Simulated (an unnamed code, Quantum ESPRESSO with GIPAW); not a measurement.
# Shieldings and field gradients in Al5C3N, part 2 of 2

What would the 13C NMR spectrum of Al5C3N look like, and which site gives which line?

Quantum ESPRESSO with GIPAW; PBEsol.

So far. Step 3 (GIPAW: job nmr): An axis of order three or more runs through Al(1), Al(2), Al(3), N, C(1) and C(2), so two principal values coincide and the skew is ±1. In this run the largest span is that of Al(3) (site symmetry -6m2), with principal values 418.2, 563.3 and 563.3 ppm.

## Step 4: Electric field gradients

Level of this step: DFT, PBEsol, plane-wave PAW, default files, scalar-relativistic, field gradients (unnamed code).

27Al and 14N have a quadrupole moment, which couples to the field gradient and broadens the lines. The gradient is a property of the ground-state density and needs no response; it is taken from a second code that counts the whole PAW charge. C_Q = eQV_zz/h, with Q = 0.1466 barn for 27Al, 0.02044 barn for 14N.

This step: DFT, PBEsol, plane-wave PAW, default files (PAW set soft_2), scalar-relativistic, field gradients (unnamed code), on the same atoms.

The input, input.yaml:

```yaml
crystal:
  lattice:
    - [3.3456618768, 0.0, 0.0]
    - [-1.6728309384, 2.8974281778, 0.0]
    - [0.0, 0.0, 20.971456]
  atoms:
    - { symbol: Al, position: [0.0, 0.0, 0.6538795708] }
    - { symbol: Al, position: [0.0, 0.0, 0.1538795708] }
    - { symbol: Al, position: [0.66666667, 0.33333333, 0.5479203833] }
    - { symbol: Al, position: [0.33333333, 0.66666667, 0.0479203833] }
    - { symbol: Al, position: [0.66666667, 0.33333333, 0.9520796167] }
    - { symbol: Al, position: [0.33333333, 0.66666667, 0.4520796167] }
    - { symbol: Al, position: [0.0, 0.0, 0.8461204292] }
    - { symbol: Al, position: [0.0, 0.0, 0.3461204292] }
    - { symbol: Al, position: [0.33333333, 0.66666667, 0.25] }
    - { symbol: Al, position: [0.66666667, 0.33333333, 0.75] }
    - { symbol: "N", position: [0.0, 0.0, 0.25] }
    - { symbol: "N", position: [0.0, 0.0, 0.75] }
    - { symbol: C, position: [0.0, 0.0, 0.5] }
    - { symbol: C, position: [0.0, 0.0, 0.0] }
    - { symbol: C, position: [0.66666667, 0.33333333, 0.8598084111] }
    - { symbol: C, position: [0.33333333, 0.66666667, 0.3598084111] }
    - { symbol: C, position: [0.33333333, 0.66666667, 0.1401915889] }
    - { symbol: C, position: [0.66666667, 0.33333333, 0.6401915889] }
kpoints:
  mp_grid: { grid: [10, 10, 2] }
scf:
  occupations: { method: fixed }
hamiltonian:
  xc: pbesol
  pseudopotentials: { kind: paw, frozen_core: stored }
output:
  forces: false
  stress: false
  efg: { quadrupole_moments_barn: { Al: 0.1466, "N": 0.02044 } }
  write_density: true
  write_potential: true
  elf: true
  volumetric_format: npy
```

On the command line:

```bash
$ dft run input.yaml --threads 4 --pin off --max-ram 16384MiB --backend cpu --events-out ev --progress --plain --runs-dir out
```

Log:

```text
[... set-up, SCF cycles and energies left out ...]
--- PAW observables at the nuclei: V_zz in 10²¹ V/m², potentials from the cell's mean, atoms counted from 1 ---
  atom   1  Al V_zz =    +4.417176   η = 0.0000   by run symmetry: allowed   C_q = +15.6579 MHz
  atom   2  Al V_zz =    +4.417176   η = 0.0000   by run symmetry: allowed   C_q = +15.6579 MHz
  atom   3  Al V_zz =    -3.633291   η = 0.0000   by run symmetry: allowed   C_q = -12.8792 MHz
  atom   4  Al V_zz =    -3.633291   η = 0.0000   by run symmetry: allowed   C_q = -12.8792 MHz
  atom   5  Al V_zz =    -3.633291   η = 0.0000   by run symmetry: allowed   C_q = -12.8792 MHz
  atom   6  Al V_zz =    -3.633291   η = 0.0000   by run symmetry: allowed   C_q = -12.8792 MHz
  atom   7  Al V_zz =    +4.417176   η = 0.0000   by run symmetry: allowed   C_q = +15.6579 MHz
  atom   8  Al V_zz =    +4.417176   η = 0.0000   by run symmetry: allowed   C_q = +15.6579 MHz
  atom   9  Al V_zz =    +1.912634   η = 0.0000   by run symmetry: allowed   C_q = +6.7799 MHz
  atom  10  Al V_zz =    +1.912634   η = 0.0000   by run symmetry: allowed   C_q = +6.7799 MHz
  atom  11  N  V_zz =    -1.362055   η = 0.0000   by run symmetry: allowed   C_q = -0.6732 MHz
  atom  12  N  V_zz =    -1.362055   η = 0.0000   by run symmetry: allowed   C_q = -0.6732 MHz
  atom  13  C  V_zz =    -0.582824   η = 0.0000   by run symmetry: allowed
  atom  14  C  V_zz =    -0.582824   η = 0.0000   by run symmetry: allowed
  atom  15  C  V_zz =    +1.298936   η = 0.0000   by run symmetry: allowed
  atom  16  C  V_zz =    +1.298936   η = 0.0000   by run symmetry: allowed
  atom  17  C  V_zz =    +1.298936   η = 0.0000   by run symmetry: allowed
  atom  18  C  V_zz =    +1.298936   η = 0.0000   by run symmetry: allowed
--- Band table (eV; the first three rows and the last of 28) ---
  k-point 0: bands = ["-8.0436", "-8.0424", "-5.1876", "-5.1239", "-3.9196", "-3.4471", "-3.3031", "-2.7848", "0.9335", "1.8158", "2.1963", "4.0604", "4.2104", "4.7846", "4.7846", "4.7846", "4.7846", "6.2743", "6.5538", "7.0383", "7.0383", "7.0441", "7.0441", "7.8013", "7.9007", "7.9007", "7.9672", "7.9672", "8.0021", "8.0021", "8.0635", "8.0635", "10.7497", "11.4127", "11.6924", "11.8087", "12.7077", "12.8451", "13.6223", "13.8627", "13.8627", "13.8708", "13.8708", "13.9513", "15.3048", "15.3644", "15.3644", "15.3881", "15.4247", "15.4597"]
  k-point 1: bands = ["-8.0430", "-8.0430", "-5.1574", "-5.1574", "-3.7603", "-3.7603", "-2.9673", "-2.9673", "1.2281", "1.2281", "3.0257", "3.0257", "4.7847", "4.7847", "4.7847", "4.7847", "5.2873", "5.2873", "7.0413", "7.0413", "7.0413", "7.0413", "7.3721", "7.3721", "7.9247", "7.9247", "7.9247", "7.9247", "8.0422", "8.0422", "8.0422", "8.0422", "11.0473", "11.0473", "11.7857", "11.7857", "12.7821", "12.7821", "13.7884", "13.7884", "13.8668", "13.8668", "13.8668", "13.8668", "15.3141", "15.3141", "15.4063", "15.4063", "15.4063", "15.4063"]
  k-point 2: bands = ["-7.9527", "-7.9516", "-5.0445", "-4.9829", "-3.7894", "-3.3233", "-3.1991", "-2.6942", "1.0700", "1.9086", "2.2418", "3.7311", "4.0681", "4.3517", "4.6860", "4.6863", "4.9570", "6.1526", "6.2416", "6.3989", "6.4244", "6.8189", "6.8285", "7.3618", "7.4601", "7.5566", "7.6301", "7.7669", "7.7673", "7.8584", "7.9196", "8.0022", "11.2206", "11.8499", "11.9386", "12.2624", "12.8028", "13.0377", "13.2837", "13.3038", "14.1262", "14.2950", "14.3090", "14.3156", "14.4514", "14.8132", "14.8329", "15.3253", "15.6035", "15.6371"]
  k-point 27: bands = ["-6.7419", "-6.7419", "-2.2435", "-2.2435", "-1.8242", "-1.8242", "-1.5765", "-1.5765", "1.4646", "1.4646", "1.7886", "1.7886", "2.1103", "2.1103", "2.2382", "2.2382", "2.6040", "2.6040", "3.6900", "3.6900", "4.4000", "4.4000", "4.9084", "4.9084", "5.1745", "5.1745", "5.7036", "5.7036", "6.5028", "6.5028", "6.9355", "6.9355", "10.7837", "10.7837", "11.2510", "11.2510", "12.5832", "12.5832", "13.6907", "13.6907", "13.9838", "13.9838", "14.4297", "14.4297", "14.5515", "14.5515", "14.8896", "14.8896", "16.3015", "16.3015"]

[the lines on potentials at the nuclei are left out]
```

Run time: 5 s. Hardware: 4 threads of Arm Neoverse V1, shared host; peak memory 0.67 GiB; 19 s of CPU time.

Among nuclei of half-integer spin the second-order effect is largest for 27Al on Al(1) (spin 5/2, C_Q 15.66 MHz): at 9.4 T it moves the centre of gravity of the MAS line by -135 ppm from δ_iso, and by a quarter of that at twice the field, by δ_Q = −(3/40)(C_Q/ν0)²(1 + η²/3)[I(I+1) − 3/4]/[I²(2I−1)²] × 10⁶ ppm with ν0 = 104.4 MHz.

## Step 5: From shieldings to shifts

A shielding is counted from the bare nucleus and a shift from a reference compound, with the opposite sign. Here the reference is a mean over several measured solids, with the slope held at one.

To turn shieldings into shifts, lines fitted to measured solids are used. 13C: δ = (162.2 − σ), zero at TMS, fitted to 6 measured values, from C, KHCO3, Li2CO3, MgCO3, Na2CO3 and SiC, with a scatter of 0.77 ppm r.m.s., on σ without the shape term. Kinds of site that fitted badly were split off after the misses were seen, so the scatter is that of the points kept.

Covalently bonded atoms count as neighbours within 1.18 times the sum of their radii. Otherwise a cation's neighbours lie within 1.2 times its shortest bond (1.3 for large cations, each anion's radius taken off where they differ), and an anion's are the cations that count it.

| site | atom no. | atoms in cell | surroundings | bonds (Å) | δ_iso (ppm) | C_Q (MHz) | η_Q |
| --- | --- | --- | --- | --- | --- | --- | --- |
| Al(1) | 1 | 4 | AlNC3 | 1.95 to 2.02 | - | 15.66 | 0.00 |
| Al(2) | 3 | 4 | AlC4 | 1.94 to 2.18 | - | -12.88 | 0.00 |
| Al(3) | 9 | 2 | AlN3C2 | 1.93 to 2.30 | - | 6.78 | 0.00 |
| N | 11 | 2 | bound to Al5 | 1.93 to 2.02 | - | -0.67 | 0.00 |
| C(1) | 13 | 2 | CAl6 | 2.177 | 65.1 | - | - |
| C(2) | 15 | 4 | CAl5 | 1.94 to 2.30 | 64.9 | - | - |

By surroundings the Al shieldings are 4-coordinate: 437.6 to 457.5; 5-coordinate: 514.9 ppm. By surroundings the C shifts are 5-coordinate: 64.9; 6-coordinate: 65.1 ppm.

Simulated spectrum: 13C MAS at 5 kHz, 16.4 T (175.6 MHz), lines broadened by 0.8 ppm; rigid lattice, with dipolar and J couplings left out. Its lines over 1.5 % of the strongest:

| δ (ppm) | area |
| --- | --- |
| 93.5 | 0.04 |
| 65.0 | 1.00 |
| 36.6 | 0.03 |

Spinning sidebands lie 28.5 ppm apart.

At this broadening the 2 sites give 1 resolved isotropic line.

Simulated spectrum: 27Al static powder, 9.4 T (104.4 MHz), central transition to second order, lines broadened by 13 ppm; the axis counts ppm from the isotropic position of Al(3), as −Δσ; rigid lattice, with dipolar and J couplings and satellite transitions left out.

offset (ppm), intensity and a bar:
```
      389       0.00 
      363       0.00 
      337       0.01 
      312       0.23 #######
      304       0.39 ############
      288       0.23 #######
      262       0.57 #################
      260       0.59 ##################
      237       0.34 ##########
      213       0.27 ########
      187       0.23 #######
      162       0.21 ######
      138       0.19 ######
      112       0.21 ######
       87       0.24 #######
       61       0.25 #######
       37       0.26 ########
       12       0.31 #########
       -6       0.82 #########################
      -14       0.73 ######################
      -38       0.68 #####################
      -60       1.00 ##############################
      -64       0.93 ############################
      -89       0.25 ########
     -113       0.25 ########
     -139       0.26 ########
     -164       0.28 ########
     -190       0.31 #########
     -214       0.34 ##########
     -239       0.42 #############
     -265       0.75 #######################
     -269       0.78 ########################
     -289       0.20 ######
     -314       0.22 #######
     -340       0.33 ##########
     -354       0.54 ################
     -364       0.23 #######
     -389       0.01 
     -415       0.00 
     -439       0.00
```

Most prominent maxima (ppm: height): 304: 0.39, 260: 0.59, -6: 0.82, -60: 1.00, -269: 0.78, -354: 0.54.

Simulated spectrum: 15N static powder, 16.4 T (70.8 MHz), lines broadened by 1 ppm; the axis counts ppm from the isotropic position of N, as −Δσ; rigid lattice, with dipolar and J couplings left out.

offset (ppm), intensity and a bar:
```
     31.1       0.00 
     29.6       0.00 
     28.0       0.00 
     26.5       0.01 
     25.1       0.09 ###
     23.5       0.11 ###
     22.0       0.12 ###
     20.6       0.12 ####
     19.1       0.12 ####
     17.5       0.12 ####
     16.1       0.13 ####
     14.6       0.13 ####
     13.0       0.14 ####
     11.5       0.14 ####
     10.1       0.14 ####
      8.6       0.15 ####
      7.0       0.15 #####
      5.6       0.16 #####
      4.1       0.17 #####
      2.6       0.18 #####
      1.1       0.18 ######
     -0.4       0.20 ######
     -1.9       0.21 ######
     -3.5       0.23 #######
     -4.9       0.25 #######
     -6.4       0.27 ########
     -7.9       0.32 ##########
     -9.4       0.38 ###########
    -10.9       0.51 ###############
    -12.4       1.00 ##############################
    -13.8       0.06 ##
    -15.4       0.01 
    -16.9       0.00 
    -18.3       0.00
```

Most prominent maxima (ppm: height): -12.4: 1.00.

## Step 6: Outcome

```
13C shift                         : 65.1, 64.9 ppm
27Al shielding without shape term : 437.6, 457.5, 514.9 ppm
27Al size of C_Q                  : 15.66, 12.88, 6.78 MHz
15N shielding without shape term  : 121.7 ppm
14N size of C_Q                   : 0.67 MHz
```

13C has 2 sites, in the ratio 1:2: C(1) (CAl6) at a shift of 65.1 and C(2) (CAl5) at a shift of 64.9 ppm. The closest two lie 0.20 ppm apart, less than the scatter of the reference line; errors within one crystal cancel in part, but their order is not certain. No sound run at another cutoff or mesh is at hand, so convergence rests on the f-sum rule and on experience with these files. This build of gipaw.x prints that it is not audited and that its numbers are no references by themselves. It also reports spline_ps as false although the input sets it; why was not traced. The field gradients use PAW files made for PBE.

[Banner, clock, file and message-heading lines were taken out of the pw.x and gipaw.x logs.]

[Logs are printed without paths, hosts, clocks, repeated set-up lines and the standing remarks that a program may print on its own settings, such as how far it seeks lower states.]

[Hosts, paths, dates, database ids (printed as entryN), source tags and the programs' standing remarks are cut or masked in the printed files.]

[Where no reference line passes its bar on scatter, no shift is given, so a measured shift of this compound may stand uncompared.]

[This study's Quantum ESPRESSO runs used a patched development version (8.0dev).]
